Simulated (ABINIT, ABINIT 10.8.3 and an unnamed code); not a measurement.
**Excitons of KBr (Fm-3m): kernels and approximations**

Wanted: excitons and ε₂ of KBr (Fm-3m), with cost.

Calculated with ABINIT 10.8.3 and the unnamed code; LDA and many-body steps on it, plane waves.

## 1. Set-up

The structure is cubic, space group Fm-3m (No. 225). The conventional cell has a = 6.600 Å, b = 6.600 Å, c = 6.600 Å, α = 90.00°, β = 90.00°, γ = 90.00°. Nearest to K lie 6 Br at 3.30 Å. Br has 6 K at 3.30 Å nearest. Farther neighbours and most contacts between anions are not listed.

The cell and positions come from the Crystallography Open Database and are kept as given unless a step says otherwise.

## 2. Empty states on the mesh, 4×4×4 mesh, 78 bands

This step: ABINIT 10.8.3; DFT, LDA, plane waves, norm-conserving pseudopotentials.

The sums over transitions need many empty states on a uniform mesh; this step solves for them.

Input file run.abi:

```
acell 3*1.0 Angstrom
rprim 
  0.000000000000 3.300000000000 3.300000000000
  3.300000000000 -0.000000000000 3.300000000000
  3.300000000000 3.300000000000 0.000000000000
ntypat 2
znucl 19 35
natom 2
typat 1 2
xred 
  0.000000000000 0.000000000000 0.000000000000
  0.500000000000 0.500000000000 0.500000000000
pp_dirpath "pseudos"
pseudos "K.upf, Br.upf"
ecut 32
ngkpt 4 4 4
nshiftk 1
shiftk 0 0 0
kptopt 1
chksymbreak 0
iscf -2
irdden 1
istwfk *1
nband 78
nbdbuf 6
tolwfr 1e-09
nstep 60
prtvol 0
indata_prefix "in"
outdata_prefix "out"
tmpdata_prefix "tmp"
```

Launch:

```bash
> OMP_NUM_THREADS=1 mpirun -n 4 abinit run.abi > log
```

Numbers of over 12 decimals in the logs are rounded to 6 here.

The log of the run:

```text
.Version 10.8.3 of ABINIT. v10.8.2 released Aug 2026.

 Symmetries : space group Fm -3 m (#225); Bravais cF (face-center cubic)
[... echo of the input left out ...]
== DATASET  1 ==================================================================
-   mpi_nproc: 4, omp_nthreads: 1 (-1 if OMP is not activated)

--- !DatasetInfo
iteration_state: {dtset: 1, }
dimensions: {natom: 2, nkpt: 8, mband: 78, nsppol: 1, nspinor: 1, nspden: 1, mpw: 4279, }
cutoff_energies: {ecut:  32.0, pawecutdg:  -1.0, }
[...]
1.38506    1.38506    1.40422    1.40422    1.43731    1.57216    1.57216    1.57216
   1.63512    1.63512    1.63512    1.84869    1.91287    1.91287    1.91287    1.95201
   1.95201    2.06144    2.06144    2.06207    2.07248    2.07248
 prteigrs : prtvol=0 or 1, do not print more k-points.

== END DATASET(S) ==============================================================
================================================================================

 -outvars: echo values of variables after computation  --------
            nband          78
             nkpt           8
          spgroup         225
 [... the other variables as echoed above ...]

 Calculation completed.
```

It took 18 s on 4 MPI ranks of Intel Xeon Platinum 8375C at 2.90GHz (Ice Lake), shared host; peak memory 0.35 GiB; 72 s of CPU time.

Numbers from this step:

| Quantity | Value |
| --- | --- |
| gap | 4.032 eV |
| k of the valence top | 0, 0, 0 |
| k of the conduction bottom | 0, 0, 0 |
| least direct gap | 4.032 eV |
| k points computed | 8 |
| lowest point of the top converged band, above the valence top | 48.63 eV |

On this mesh the gap is 4.032 eV.

The density comes from a self-consistent run that is not shown.

## 3. Screening, 4×4×4 mesh, 72 bands, screening to 119.7 eV

The RPA dielectric matrix is built and inverted for each q.

This step: RPA screening on LDA, plane waves, norm-conserving pseudopotentials.

Edit run.abi of step 2 so:

```diff
@@ -20,10 +20,11 @@
 chksymbreak 0
-iscf -2
-irdden 1
 istwfk *1
-nband 78
-nbdbuf 6
-tolwfr 1e-09
-nstep 60
-prtvol 0
+occopt 1
+irdwfk 1
+optdriver 3
+nband 72
+ecuteps 4.4
+inclvkb 2
+awtr 1
+symchi 1
 indata_prefix "in"
```

The log of the run:

```text
.Version 10.8.3 of ABINIT. v10.8.2 released Aug 2026.

 Symmetries : space group Fm -3 m (#225); Bravais cF (face-center cubic)
[... echo of the input left out ...]
== DATASET  1 ==================================================================
-   mpi_nproc: 4, omp_nthreads: 1 (-1 if OMP is not activated)

--- !DatasetInfo
iteration_state: {dtset: 1, }
dimensions: {natom: 2, nkpt: 8, mband: 72, nsppol: 1, nspinor: 1, nspden: 1, mpw: 4279, }
cutoff_energies: {ecut:  32.0, pawecutdg:  -1.0, }
[...]
--------------------------------------------------------------------------------
[... chi0 elements left out ...]
 For q-point:  0.000010 0.000020 0.000030
  dielectric constant =   2.4985
  dielectric constant without local fields =   2.9932

  Average fulfillment of the sum rule on Im[epsilon] for q-point    1 :     67.46  [%]
[... wings left out ...]
  q-point number  2        q = ( 0.250000, 0.000000, 0.000000) [r.l.u.]
--------------------------------------------------------------------------------
[... chi0 elements left out ...]
  Average fulfillment of the sum rule on Im[epsilon] for q-point    2 :     79.60  [%]

 [... 6 further q-points ...]
```

Elapsed: 13 s, on 4 MPI ranks; peak memory 0.85 GiB.

Numbers from this step:

| Quantity | Value |
| --- | --- |
| ε∞ with local fields, on this mesh, along the program's q direction | 2.498 |
| the same without local fields | 2.993 |
| plasma frequency | 17.52 eV |
| plane waves in the screening matrix | 181 |

Local fields lower ε∞ by 17 %.

## 4. Self-energy, 4×4×4 mesh, 72 bands, screening to 119.7 eV

The self-energy is evaluated for the states that the input lists, and the levels follow from it, in one-shot runs by the linearised quasiparticle equation.

This step: G0W0 on LDA, plane waves, norm-conserving pseudopotentials.

Edit run.abi of step 3 so:

```diff
@@ -23,8 +23,15 @@
 irdwfk 1
-optdriver 3
+optdriver 4
 nband 72
+gwcalctyp 0
+ecutsigx 32
+symsigma 1
+nkptgw 1
+kptgw 
+  0.0000000000 0.0000000000 0.0000000000
+bdgw 
+  6 12
 ecuteps 4.4
-inclvkb 2
-awtr 1
-symchi 1
+irdscr 1
+ppmodel 1
 indata_prefix "in"
```

The log of the run:

```text
.Version 10.8.3 of ABINIT. v10.8.2 released Aug 2026.

 Symmetries : space group Fm -3 m (#225); Bravais cF (face-center cubic)
[... echo of the input left out ...]
== DATASET  1 ==================================================================
-   mpi_nproc: 4, omp_nthreads: 1 (-1 if OMP is not activated)

--- !DatasetInfo
iteration_state: {dtset: 1, }
dimensions: {natom: 2, nkpt: 8, mband: 72, nsppol: 1, nspinor: 1, nspden: 1, mpw: 4279, }
cutoff_energies: {ecut:  32.0, pawecutdg:  -1.0, }
[...]
10   7.158  -8.721  -3.699  -2.887   0.856  -0.168  -6.893   1.828   8.986
       11   7.158  -8.721  -3.699  -2.887   0.856  -0.168  -6.893   1.828   8.986
       12   7.158  -8.721  -3.699  -2.887   0.856  -0.168  -6.893   1.828   8.986

== END DATASET(S) ==============================================================
================================================================================

 -outvars: echo values of variables after computation  --------
           etotal      0.0000000000E+00
            nband          72
             nkpt           8
          spgroup         225
 [... the other variables as echoed above ...]

 Calculation completed.
```

Elapsed: 4.6 s, on 4 MPI ranks; peak memory 0.71 GiB; 18 s of CPU time.

This step gave:

```
G0W0 gap on the points computed              : 6.718 eV
starting gap on the mesh                     : 4.032 eV
k of the valence top                         : 0, 0, 0
k of the conduction bottom                   : 0, 0, 0
least direct G0W0 gap on the computed points : 6.718 eV
```

The gap on the mesh goes from 4.03 eV to 6.72 eV, a correction of +2.69 eV.

The gap opens by 2.686 eV; the next steps shift the empty bands rigidly by 2.686 eV.

## 5. Excitons

Light makes an electron and a hole together. The Bethe-Salpeter equation adds their screened attraction and their exchange, in a window of bands around the gap.

This step: Bethe-Salpeter equation on LDA with a scissors shift, plane waves, norm-conserving pseudopotentials.

Edit run.abi of step 4 so:

```diff
@@ -23,15 +23,17 @@
 irdwfk 1
-optdriver 4
-nband 72
-gwcalctyp 0
-ecutsigx 32
-symsigma 1
-nkptgw 1
-kptgw 
-  0.0000000000 0.0000000000 0.0000000000
-bdgw 
-  6 12
-ecuteps 4.4
+optdriver 99
+bs_calctype 1
+mbpt_sciss 2.686 eV
+bs_loband 6
+nband 14
+bs_exchange_term 1
+bs_coulomb_term 11
+bs_coupling 0
+bs_algorithm 1
+bs_freq_mesh 0 13 0.1 eV
+zcut 0.15 eV
+ecuteps 4
+ecutwfn 16
+inclvkb 2
 irdscr 1
-ppmodel 1
 indata_prefix "in"
```

The log of the run:

```text
.Version 10.8.3 of ABINIT. v10.8.2 released Aug 2026.

 Symmetries : space group Fm -3 m (#225); Bravais cF (face-center cubic)
[... echo of the input left out ...]
== DATASET  1 ==================================================================
-   mpi_nproc: 4, omp_nthreads: 1 (-1 if OMP is not activated)

--- !DatasetInfo
iteration_state: {dtset: 1, }
dimensions: {natom: 2, nkpt: 8, mband: 14, nsppol: 1, nspinor: 1, nspden: 1, mpw: 1524, }
cutoff_energies: {ecut:  16.0, pawecutdg:  -1.0, }
electrons: {nelect:   1.60000000E+01, charge:   0.00000000E+00, occopt:   1.00000000E+00, tsmear:   1.00000000E-02, }

 Exciton: Calculation of dielectric properties by solving the Bethe-Salpeter equation
 in frequency domain and reciprocal space on a transitions basis set.
 Based on a program developed by L. Reining, V. Olevano, F. Sottile,
 S. Albrecht, and G. Onida. Incorporated in ABINIT by M. Giantomassi.

.Using double precision arithmetic ; gwpc =  8

[... cell and pseudopotentials left out ...]
--------------------------------------------------------------------------------

 ==== K-mesh for the wavefunctions ====
 Number of points in the irreducible wedge :     8
[... list of points left out ...]
 Together with 48 symmetry operations and time-reversal symmetry
 yields    64 points in the full Brillouin Zone.

 ==== Q-mesh for the screening function ====
 Number of points in the irreducible wedge :     8
[... list of points left out ...]
 Together with 48 symmetry operations and time-reversal symmetry
 yields    64 points in the full Brillouin Zone.

 vcoul_init : cutoff-mode = AUXILIARY_FUNCTION
 q-points for optical limit:   1
     1)      0.000010    0.000020    0.000030
 setmesh: FFT mesh size selected  =    24x   24x   24
          total number of points  =        13824

 ==== Fundamental parameters for the solution of the Bethe-Salpeter equation: ====
 Algorithm: Direct diagonalization.
 Dimension of the v, W matrices,  npweps  = 169
 Cutoff for the wavefunctions,    npwwfn  = 1459
 Number of k-points in the IBZ,   nkibz   = 8
 Highest empty band included,     nband   = 14
 === Spin UP ===
 Number of resonant transitions          1152
 Lowest occupied state                   6
 Highest occupied state                  8
 Lowest unoccupied state                 9
 Highest unoccupied state                14
 Minimum frequency [eV]           Emin    =   0.00
 Maximum frequency [eV]           Emax    =  13.00
 Frequency step [eV]              dE      =   0.10
 Lorentzian broadening [eV]       eta     =   0.15
 RPA L0 with KS energies and KS wavefunctions
 Scissors operator energy [eV] =          2.69
 Local fields effects (v term) included
 Excitonic effects (W term) included
 Full W_GG' included
 W is read from an external SCR file
 Resonant-only calculation (Hermitian case)

 Calculating epsilon_Macro(q-->0,w), along the following directions:
 q = (  1.146047  0.000000  0.000000) [r.l.u.]
 q = (  0.000000  1.146047  0.000000) [r.l.u.]
 q = (  0.000000  0.000000  1.146047) [r.l.u.]
 q = (  0.000000  0.992506  0.992506) [r.l.u.]
 q = (  0.992506  0.000000  0.992506) [r.l.u.]
 q = (  0.992506  0.992506  0.000000) [r.l.u.]
 Number of electrons calculated from density =   15.9975; Expected =   16.0000
 average of density, n =  0.032983
 r_s =    1.9344
 omega_plasma =   17.5185 [eV]

. Writing resonant excitonic Hamiltonian on file out_BSR; file size=   0.01 [Gb].
 Direct diagonalization of the resonant excitonic Hamiltonian, Matrix size= 1152
. Using LAPACK sequential version.
 Excitonic eigenvalues in eV up to n=   32
   5.66531   5.66733   5.66766   6.73954   6.75156   6.75399   7.14356   7.14841
   7.14864   7.17826   7.18124   7.22939   7.23808   7.23894   7.24243   7.24377
   7.24515   7.27053   7.27254   7.44220   7.44654   7.44893   7.45065   7.45303
   7.45342   7.46052   7.46135   7.46189   7.47278   7.49034   7.49614   7.49962

 First excitonic eigenvalue=    5.67 [eV]
 Last  excitonic eigenvalue=   13.18 [eV]

 GW  direct gap       6.72  0.00 [eV]
 EXC direct gap       5.67  0.00 [eV]
 EXC binding energy   1.05  0.00 [eV]

 Excitonic eigenvalues up to the GW energy gap [eV]
  1 (  5.67  0.00)
  2 (  5.67  0.00)
  3 (  5.67  0.00)

 Macroscopic dielectric function:
 omega [eV] <KS_RPA_nlf>  <GW_RPA_nlf>  <BSE>
   0.0000   2.4955   0.0000   2.0908   0.0000   2.3006   0.0000
   0.1000   2.4958   0.0009   2.0909   0.0003   2.3008   0.0006
   0.2000   2.4967   0.0019   2.0913   0.0007   2.3014   0.0012
   0.3000   2.4983   0.0028   2.0918   0.0010   2.3025   0.0019
   0.4000   2.5005   0.0038   2.0926   0.0013   2.3039   0.0025
   0.5000   2.5034   0.0048   2.0936   0.0017   2.3058   0.0031
   0.6000   2.5069   0.0058   2.0948   0.0020   2.3081   0.0038
   0.7000   2.5111   0.0068   2.0963   0.0024   2.3109   0.0044
   0.8000   2.5159   0.0078   2.0980   0.0027   2.3141   0.0051
   0.9000   2.5215   0.0089   2.0999   0.0031   2.3177   0.0058

 Writing KS-RPA macroscopic dielectric function without local fields to file: out_RPA_NLF_MDF
 Writing GW-RPA macroscopic dielectric function without local fields to file: out_GW_NLF_MDF
 Writing EXC Macroscopic dielectric function to file: out_EXC_MDF

== END DATASET(S) ==============================================================
================================================================================

 -outvars: echo values of variables after computation  --------
           etotal      0.0000000000E+00
            nband          14
             nkpt           8
          spgroup         225
 [... the other variables as echoed above ...]

 Calculation completed.
```

The job ended after 46 s (4 MPI ranks; peak memory 0.41 GiB; 3 min of CPU time).

This step gave:

| Item | Value |
| --- | --- |
| direct gap of the transition levels | 6.718 eV |
| transitions in the window | 1152 |
| first strong exciton (over a fiftieth of the strongest listed) | 5.665 eV |
| lowest state | 5.665 eV |
| binding of the lowest state below the direct gap | 1.053 eV |
| Coulomb term of one mesh cell | 0.9842 eV |

The binding is 1.1 times the screened Coulomb term of one mesh cell (0.98 eV), so it is not shown settled.

The lowest state lies at 5.665 eV, 1.053 eV under the direct gap.

Lines within 3 meV are set at the lowest of them, and the highest group, which the list may cut short, is left out. Lines of the exciton spectrum (strongest = 100):

```
position (eV)  lines merged  oscillator strength, relative
        5.665             3                             88
        6.739             1                             55
        6.752             2                            100
        7.144             1                            0.0
        7.148             2                            0.0
        7.178             2                            0.0
        7.229             1                            0.0
        7.238             2                            0.2
```

The ε₂ has structure finer than the step of the table below, so its rows give means over 0.5 eV, whole bins alone (the curve runs from 0 to 13 eV). Peaks (eV: height): BSE 5.70: 3.32, 6.70: 5.51, 8.00: 3.06, 9.90: 3.68, 10.40: 3.98, 12.00: 2.76; no electron-hole interaction 6.70: 1.09, 8.20: 3.29, 9.40: 5.42, 10.40: 3.88, 10.90: 3.18, 11.80: 5.15; Kohn-Sham, no shift 4.00: 1.06, 5.70: 3.24, 6.70: 5.54, 7.70: 3.89, 8.20: 3.16, 9.10: 5.17.

Mean over the three Cartesian directions of q; broadening 0.15 eV; transition window only. Limits: finite bands, cutoff and mesh; no spin-orbit coupling; exciton not shown settled in the k mesh. The ε₂ by photon energy; means over each step:

```
photon energy (eV)      BSE  no electron-hole interaction  Kohn-Sham, no shift
               0.5  0.00315                       0.00168              0.00481
               1.0  0.00654                       0.00344               0.0100
               1.5   0.0103                       0.00531               0.0163
               2.0   0.0149                       0.00738               0.0245
               2.5   0.0207                       0.00975               0.0368
               3.0   0.0287                        0.0126               0.0606
               3.5   0.0407                        0.0161                0.152
               4.0   0.0613                        0.0207                0.698
               4.5    0.105                        0.0271                0.286
               5.0    0.262                        0.0367                0.489
               5.5     1.79                        0.0539                 2.56
               6.0     1.18                         0.101                 1.85
               6.5     2.48                         0.515                 3.70
               7.0     2.60                         0.464                 3.43
               7.5     1.99                         0.320                 2.98
               8.0     2.72                          1.65                 2.79
               8.5     1.94                          2.49                 2.58
               9.0     1.63                          2.38                 4.41
               9.5     2.09                          4.29                 3.14
              10.0     3.09                          2.68                 2.85
              10.5     3.36                          3.05                 1.34
              11.0     2.67                          2.63                0.705
              11.5     2.16                          3.69                0.321
              12.0     2.32                          3.75                0.108
              12.5    0.965                          2.99               0.0644
```

(Part 1 of 4 ends here.)

[Paths, hosts, dates, memory and timing lines, banners, echoed tables and standing remarks are left out of the program output.]

[Logs are printed without paths, hosts, clocks, repeated set-up lines and the standing remarks that a program may print on its own settings, such as how far it seeks lower states.]

[Runs of the session that timed out or met a known fault of the program may be left out.]

[Hosts, paths, dates, database ids (printed as entryN), source tags and the programs' standing remarks are cut or masked in the printed files.]

[G0W0 gaps are taken among the corrected bands and points alone; a level outside them can change the order at an edge.]

[Where the unnamed code stands beside ABINIT at settings called matched, ABINIT's density can come from a denser mesh and the files from another edition; pairs whose starting gaps differed by over 0.03 eV were left out, so agreement reads better than it is.]
